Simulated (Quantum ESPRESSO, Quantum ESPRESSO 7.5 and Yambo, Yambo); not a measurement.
**FeS2 (Marcasite): G0W0 on several meshes in Yambo**

How does the mesh move the gap of FeS2 (Marcasite)?

Calculated with Quantum ESPRESSO 7.5 and Yambo 5.3.0; PBE and many-body steps on it, plane waves.

This is a report of a sequence of runs, with most program output left out.

The database entry behind the starting cell differs from later determinations by our own check (an axis about 0.6 % short against later determinations), so it need not match the best structure at ambient conditions.

## (1) Set-up

The structure is orthorhombic, space group Pnnm (No. 58). Conventional cell: a = 4.440 Å, b = 5.390 Å, c = 3.370 Å, α = 90.00°, β = 90.00°, γ = 90.00°. Fe has 6 S at 2.21 to 2.24 Å nearest. S has 3 Fe at 2.21 to 2.24 Å and 1 S at 2.25 Å nearest. Farther neighbours and most contacts between anions are not listed.

As a file:

```cif
data_structure
_symmetry_space_group_name_H-M 'Pnnm'
_symmetry_Int_Tables_number 58
_cell_length_a 4.4400
_cell_length_b 5.3900
_cell_length_c 3.3700
_cell_angle_alpha 90.000
_cell_angle_beta 90.000
_cell_angle_gamma 90.000
_cell_volume 80.65
loop_
_atom_site_label
_atom_site_type_symbol
_atom_site_symmetry_multiplicity
_atom_site_Wyckoff_symbol
_atom_site_fract_x
_atom_site_fract_y
_atom_site_fract_z
_atom_site_occupancy
Fe1 Fe 2 a 0.00000 0.00000 0.00000 1
S1 S 4 g 0.20300 0.37500 0.00000 1
```

The cell and positions come from the Crystallography Open Database and are kept as given unless a step says otherwise.

## (2) Empty states on the mesh, 4×2×4 mesh, 364 bands

This step: Quantum ESPRESSO 7.5; DFT, PBE, plane waves, norm-conserving pseudopotentials.

The sums over transitions need many empty states on a uniform mesh; this step solves for them.

pw.in

```
&control
  calculation = 'nscf'
  prefix = 'x'
  outdir = 'o'
  pseudo_dir = 'pseudo'
/
&system
  ibrav = 0
  nat = 6
  ntyp = 2
  ecutwfc = 82.0
  nbnd = 364
  force_symmorphic = .true.
/
&electrons
  conv_thr = 1e-9
  electron_maxstep = 80
  diago_full_acc = .true.
  diago_thr_init = 5e-6
/
ATOMIC_SPECIES
  Fe 55.845 Fe.upf
  S 32.06 S.upf
CELL_PARAMETERS angstrom
  4.4400000000 0.0000000000 0.0000000000
  0.0000000000 5.3900000000 0.0000000000
  0.0000000000 0.0000000000 3.3700000000
ATOMIC_POSITIONS crystal
  Fe 0.0000000000 0.0000000000 0.0000000000
  Fe 0.5000000000 0.5000000000 0.5000000000
  S 0.2030000000 0.3750000000 0.0000000000
  S 0.2970000000 0.8750000000 0.5000000000
  S 0.7970000000 0.6250000000 0.0000000000
  S 0.7030000000 0.1250000000 0.5000000000
K_POINTS automatic
  4 2 4 0 0 0
```

The run is started by

```bash
$ OMP_NUM_THREADS=1 mpirun -n 4 pw.x -nk 4 -in pw.in > pw.out
```

Elapsed: 2.5 min, on 4 MPI ranks of Intel Xeon 6975P-C (Granite Rapids), shared host; peak memory 1.1 GiB.

This step gave:

```yaml
gap: 0.8285 eV
k_of_the_valence_top: 0.25, 0, 0.25
k_of_the_conduction_bottom: 0, -0.5, -0.5
least_direct_gap: 1.171 eV
k_points_computed: 18
lowest_point_of_the_top_converged_band_above_the_valence_top: 133.3991 eV
```

On this mesh the gap is 0.829 eV.

The density comes from a self-consistent run that is not shown.

## (3) Conversion and set-up

This step: Yambo 5.3.0; conversion and set-up on PBE, plane waves, norm-conserving pseudopotentials.

The states are converted to the many-body program's format and the q mesh is built.

The run is started by

```bash
$ (cd o/x.save; p2y > p2y.log; mv SAVE ../..); yambo > setup.log
```

## (4) 4×2×4

G0W0 replaces the xc potential by the self-energy, built once from these orbitals. Only a window of levels is corrected, while the sums run over the empty bands that the input names.

This step: G0W0 on PBE, plane waves, norm-conserving pseudopotentials.

gw2.in

```
HF_and_locXC
gw0
dyson
ppa
em1d
rim_cut
RandQpts= 1000000
RandGvec= 1 RL
EXXRLvcs= 82 Ry
VXCRLvcs= 328 Ry
Chimod= "HARTREE"
% BndsRnXp
 1 | 165 |
%
NGsBlkXp= 10 Ry
% LongDrXp
 1 | 1 | 1 |
%
% GbndRnge
 1 | 165 |
%
DysSolver= "n"
ExtendOut
PPAPntXp= 27.21138 eV
% QPkrange
 8 | 8 | 27 | 30 |
 6 | 6 | 27 | 30 |
 1 | 1 | 27 | 30 |
%
```

The run is started by

```bash
$ OMP_NUM_THREADS=1 mpirun -n 4 yambo -F gw2.in -J gw2 -C gw2 > gw2.log
```

This step gave:

```
G0W0 gap on the points computed              : 0.4242 eV
starting gap on the mesh                     : 0.8285 eV
k of the valence top                         : 0.25, 0, 0.25
k of the conduction bottom                   : 0, 0, 0
least direct G0W0 gap on the computed points : 0.8410 eV
Z at the valence top                         : 0.7219
Z at the conduction bottom                   : 0.7855
```

The gap on the mesh goes from 0.83 eV to 0.42 eV, a correction of −0.40 eV.

## (5) Empty states on the mesh, 2×2×4 mesh, 165 bands

This step: Quantum ESPRESSO 7.5; DFT, PBE, plane waves, norm-conserving pseudopotentials.

pw.in: that of step 2 with these lines changed.

```diff
@@ -11,3 +11,3 @@
   ecutwfc = 82.0
-  nbnd = 364
+  nbnd = 165
   force_symmorphic = .true.
@@ -35,2 +35,2 @@
 K_POINTS automatic
-  4 2 4 0 0 0
+  2 2 4 0 0 0
```

The run is started by

```bash
$ OMP_NUM_THREADS=1 mpirun -n 4 pw.x -nk 4 -in pw.in > pw.out
```

It took 30 s on 4 MPI ranks; peak memory 0.66 GiB.

Numbers from this step:

* gap: 0.8378 eV
* k of the valence top: 0, -0.5, 0.25
* k of the conduction bottom: 0, -0.5, -0.5
* least direct gap: 1.171 eV
* k points computed: 12
* lowest point of the top converged band, above the valence top: 68.1952 eV

On this mesh the gap is 0.838 eV.

## (6) Conversion and set-up

This step: Yambo 5.3.0; conversion and set-up on PBE, plane waves, norm-conserving pseudopotentials.

The run is started by

```bash
$ (cd o/x.save; p2y > p2y.log; mv SAVE ../..); yambo > setup.log
```

## (7) 2×2×4

This step: G0W0 on PBE, plane waves, norm-conserving pseudopotentials.

gw11.in, as its differences from gw2.in of step 4:

```diff
@@ -25,3 +25,3 @@
 % QPkrange
- 8 | 8 | 27 | 30 |
+ 5 | 5 | 27 | 30 |
  6 | 6 | 27 | 30 |
```

The run is started by

```bash
$ OMP_NUM_THREADS=1 mpirun -n 4 yambo -F gw11.in -J gw11 -C gw11 > gw11.log
```

This step gave:

- G0W0 gap on the points computed: 0.4475 eV
- starting gap on the mesh: 0.8378 eV
- k of the valence top: 0, -0.5, 0.25
- k of the conduction bottom: 0, 0, 0
- least direct G0W0 gap on the computed points: 0.8466 eV
- Z at the valence top: 0.7218
- Z at the conduction bottom: 0.7860

Against G0W0 in Yambo (4×2×4 mesh, 165 bands, screening to 136.1 eV, Godby-Needs plasmon pole), the gap moves by +0.023 eV.

## (8) The runs together

```tsv
run	mesh	bands	screening cutoff (eV)	DFT gap (eV)	gap on the mesh (eV)	direct (eV)
4×2×4	4×2×4	165	136.1	0.829	0.424	0.841
2×2×4	2×2×4	165	136.1	0.838	0.447	0.847
```

## (9) What came out

* 4×2×4: 0.424 eV
* 2×2×4: 0.447 eV
* known limits: not at the basis limit; no spin polarisation; d states lean on the start; coarse k mesh

What this shows: 2×2×4: +0.023 eV against 4×2×4, +0.009 eV of it in the start. Bands and cutoff are finite, so the gap is not at the basis limit. The miss can reach some tenths of an eV and take either sign; the mesh is an error of its own. In the G0W0 runs levels were corrected at 3 k points alone, so a gap called «on the mesh» is the least over those, and an edge elsewhere would be missed. The 4×2×4 mesh is coarse for this cell, which bears on the long-range parts of exchange and screening. Mesh or cutoff lie under what a gap needs, so these runs test behaviour and cost; their gaps are not to be quoted. The runs have no spin polarisation. For a closed low-spin shell that is the natural state; where a d or f shell is open it is a constraint, and the gap is then not the crystal's own. With d states at the gap, one-shot GW leans hard on its start.

[Paths, hosts, dates, memory and timing lines, banners, echoed tables and standing remarks are left out of the program output.]

[Logs are printed without paths, hosts, clocks, repeated set-up lines and the standing remarks that a program may print on its own settings, such as how far it seeks lower states.]

[Runs of the session that timed out or met a known fault of the program may be left out.]

[Hosts, paths, dates, database ids (printed as entryN), source tags and the programs' standing remarks are cut or masked in the printed files.]
